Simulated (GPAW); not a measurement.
# Cost against accuracy in the optics of ZnSe (Stilleite), part 2 of 2

How far do the settings move the optical read-outs of ZnSe (Stilleite)?

GPAW 26.7.0; DFT, PBE, plane-wave PAW (GPAW data sets), scalar-relativistic, RPA, optical limit.

So far, electronic dielectric constant ε∞, mean over x, y and z (by symmetry where fewer were run): step 4 (dielectric function, RPA) 6.98.

## Step 8: Scissors of 1.6 eV

The input, df.py:

```python
from gpaw.response.df import DielectricFunction

df = DielectricFunction('full.gpw', frequencies={'type': 'nonlinear', 'domega0': 0.03, 'omega2': 8},
                        ecut=50,
                        eta=0.15,
                        nbands=32,
                        eshift=1.6,
                        txt='df.txt')
for direction in ['x']:
    df.get_dielectric_function(xc='RPA', direction=direction, filename=f'df_{direction}.csv')
```

Run with:

```console
$ OMP_NUM_THREADS=1 python df.py
```

Numbers of over 12 decimals in the logs are rounded to 6 here.

What it wrote:

```text
Using integrator: PointIntegrator
NonLinearFrequencyDescriptor(from 0.000 to 49.462 eV, 464 points)
Nonperiodic BCs:  [False False False]
Using integrator: PointIntegrator
NonLinearFrequencyDescriptor(from 0.000 to 49.462 eV, 464 points)
Nonperiodic BCs:  [False False False]

Calculating chi0 body with:
    Ground state adapter containing:
    Number of spins: 1
    Number of kpoints: 1331
    Number of irreducible kpoints: 56
    Number of completely occupied states: 9
    Number of partially occupied states: 9

    Linear response parametrization:
    q_c: [0.0, 0.0, 0.0]
[...]
Calculating chi0 optical extensions with:
    Ground state adapter containing:
    Number of spins: 1
    Number of kpoints: 1331
    Number of irreducible kpoints: 56
    Number of completely occupied states: 9
    Number of partially occupied states: 9

    Linear response parametrization:
    Number of frequency points: 464
    Planewave cutoff: 50.0
    Number of bands: 32
    Number of planewaves: 27
    Broadening (eta): 0.15
Integrating chi0 head and wings.

Symmetries of q_c:
    Direct symmetries (Uq -> q): 24
    Indirect symmetries (TUq -> q): 24
In total 48 allowed symmetries.

56 groups of equivalent kpoints. 95.792637% reduction.

Integral kind: spectral function wings
```

It took 8.6 s on 1 thread of Arm Neoverse V1, shared host; peak memory 0.23 GiB.

Numbers from this step:

```
electronic dielectric constant ε∞, mean over x, y and z (by symmetry where fewer were run) : 5.480
main peak of Im epsilon, first axis                                                        : 6.978 eV
```

The Im ε has structure finer than the step of the table below, so its rows give means over 0.5 eV, whole bins alone (the curve runs from 0 to 14.0 eV). Peaks (eV: height): base run 3.38: 7.03, 4.02: 7.99, 5.37: 11.0, 7.55: 6.22; scissors of 1.6 eV 4.98: 7.03, 5.61: 8.01, 6.99: 11.0, 9.15: 6.27.

The runs together. Table of Im ε by photon energy; means over each step:

```tsv
photon energy (eV)	base run	scissors of 1.6 eV
0.5	0.0852	0.0184
1.0	0.459	0.0395
1.5	0.851	0.0684
2.0	1.68	0.120
2.5	1.92	0.337
3.0	3.16	0.945
3.5	5.57	1.48
4.0	6.86	1.82
4.5	5.61	2.81
5.0	7.51	5.48
5.5	10.3	6.61
6.0	9.15	5.68
6.5	4.81	7.09
7.0	5.39	10.00
7.5	5.76	9.86
8.0	4.36	5.45
8.5	3.67	5.12
9.0	2.85	5.87
9.5	2.36	4.77
10.0	2.04	3.85
10.5	1.98	3.08
11.0	1.54	2.45
11.5	1.36	2.09
12.0	1.43	2.08
12.5	1.10	1.66
13.0	0.961	1.40
13.5	0.825	1.49
```

ε∞ goes from 6.98 to 5.48, at about the same cost with the bands' step included (this step alone took 8.6 s, against 8.8 s).

## Step 9: Scissors of 2 eV

df.py, as its differences from that of step 8:

```diff
@@ -6,3 +6,3 @@
                         nbands=32,
-                        eshift=1.6,
+                        eshift=2.0,
                         txt='df.txt')
```

Run with:

```console
$ OMP_NUM_THREADS=1 python df.py
```

What it wrote:

```text
Using integrator: PointIntegrator
NonLinearFrequencyDescriptor(from 0.000 to 49.462 eV, 464 points)
Nonperiodic BCs:  [False False False]
Using integrator: PointIntegrator
NonLinearFrequencyDescriptor(from 0.000 to 49.462 eV, 464 points)
Nonperiodic BCs:  [False False False]

Calculating chi0 body with:
    Ground state adapter containing:
    Number of spins: 1
    Number of kpoints: 1331
    Number of irreducible kpoints: 56
    Number of completely occupied states: 9
    Number of partially occupied states: 9

    Linear response parametrization:
    q_c: [0.0, 0.0, 0.0]
[...]
Calculating chi0 optical extensions with:
    Ground state adapter containing:
    Number of spins: 1
    Number of kpoints: 1331
    Number of irreducible kpoints: 56
    Number of completely occupied states: 9
    Number of partially occupied states: 9

    Linear response parametrization:
    Number of frequency points: 464
    Planewave cutoff: 50.0
    Number of bands: 32
    Number of planewaves: 27
    Broadening (eta): 0.15
Integrating chi0 head and wings.

Symmetries of q_c:
    Direct symmetries (Uq -> q): 24
    Indirect symmetries (TUq -> q): 24
In total 48 allowed symmetries.

56 groups of equivalent kpoints. 95.792637% reduction.

Integral kind: spectral function wings
```

Run time: 8.9 s. Hardware: 1 thread; peak memory 0.23 GiB.

Numbers from this step:

- electronic dielectric constant ε∞, mean over x, y and z (by symmetry where fewer were run): 5.232
- main peak of Im epsilon, first axis: 7.378 eV

The Im ε has structure finer than the step of the table below, so its rows give means over 0.25 eV, whole bins alone (the curve runs from 0 to 14.0 eV). Peaks (eV: height): base run 3.385: 7.03, 4.024: 7.99, 5.367: 11.0, 7.554: 6.22; scissors of 2 eV 5.367: 6.97, 6.021: 8.01, 7.381: 11.0, 9.549: 6.27.

The runs together. Table of Im ε by photon energy; means over each step:

```tsv
photon energy (eV)	base run	scissors of 2 eV
0.25	0.0365	0.00717
0.50	0.0818	0.0145
0.75	0.158	0.0223
1.00	0.375	0.0307
1.25	1.07	0.0401
1.50	0.759	0.0510
1.75	0.778	0.0642
2.00	1.99	0.0809
2.25	1.67	0.104
2.50	1.90	0.139
2.75	2.48	0.208
3.00	2.97	0.420
3.25	5.16	1.11
3.50	5.63	0.797
3.75	5.38	0.819
4.00	7.54	2.00
4.25	5.96	1.70
4.50	5.43	1.93
4.75	6.53	2.51
5.00	7.38	3.00
5.25	9.30	5.19
5.50	10.3	5.66
5.75	10.2	5.43
6.00	9.64	7.58
6.25	6.54	5.99
6.50	4.60	5.47
6.75	4.36	6.56
7.00	5.63	7.44
7.25	5.69	9.34
7.50	5.93	10.4
7.75	5.30	10.3
8.00	4.31	9.68
8.25	3.98	6.64
8.50	3.65	4.67
8.75	3.27	4.42
9.00	2.87	5.66
9.25	2.38	5.77
9.50	2.44	6.00
9.75	2.13	5.38
10.00	2.00	4.39
10.25	2.16	4.05
10.50	1.94	3.73
10.75	1.77	3.34
11.00	1.52	2.93
11.25	1.42	2.44
11.50	1.33	2.50
11.75	1.44	2.18
12.00	1.47	2.05
12.25	1.25	2.20
12.50	1.09	2.00
12.75	1.00	1.81
13.00	0.952	1.56
13.25	0.926	1.46
13.50	0.801	1.37
13.75	0.806	1.47
```

ε∞ goes from 6.98 to 5.23, at about the same cost with the bands' step included (this step alone took 8.9 s, against 8.8 s).

## Step 10: Cost and result

Times include the step that made the bands; memory is that of the last step alone.

Times are for 1 thread of Arm Neoverse V1, shared host. Results by setting:

```tsv
no.	run	electronic dielectric constant ε∞, mean over x, y and z (by symmetry where fewer were run)	time	memory (GiB)
1	dielectric function, RPA	6.984	1.7 min	0.23
2	scissors of 0.4 eV	6.495	1.7 min	0.23
3	scissors of 0.8 eV	6.097	1.7 min	0.23
4	scissors of 1.2 eV	5.765	1.7 min	0.23
5	scissors of 1.6 eV	5.480	1.7 min	0.23
6	scissors of 2 eV	5.232	1.7 min	0.23
```

## Step 11: Outcome

```yaml
electronic_dielectric_constant_eps_infinity_mean_over_x_y_and_z_by_symmetry_where_fewer_were_run_rpa: 6.98
```

**Reading.** ε∞ moves most in “scissors of 2 eV” (-25 %), “scissors of 1.6 eV” (-22 %) and “scissors of 1.2 eV” (-17 %). On the mesh the gap is 1.30 eV and the least direct gap 1.30 eV. Across the runs of step 10 the electronic dielectric constant ε∞, mean over x, y and z (by symmetry where fewer were run) runs from 5.23 (scissors of 2 eV) to 6.98 (dielectric function, RPA). Excitons and phonon-assisted transitions are missing; PBE gaps are as a rule too small, which pulls the onset down and ε∞ up. In this version of GPAW the matrix elements of the optical limit are incomplete, which can lower ε − 1 by up to a tenth where first-row anions or d states rule, and shift it by more in d metals. In the base run the sum runs over mesh points 0.17 Å⁻¹ apart with no interpolation, so peaks are partly noise of the mesh; over so small a direct gap single mesh points weigh heavily, so ε∞, n and their changes from run to run can be far off.

[Machine, clock and banner lines and Python warnings are left out of the logs.]

[Logs are printed without paths, hosts, clocks, repeated set-up lines and the standing remarks that a program may print on its own settings, such as how far it seeks lower states.]

[Hosts, paths, dates, database ids (printed as entryN), source tags and the programs' standing remarks are cut or masked in the printed files.]
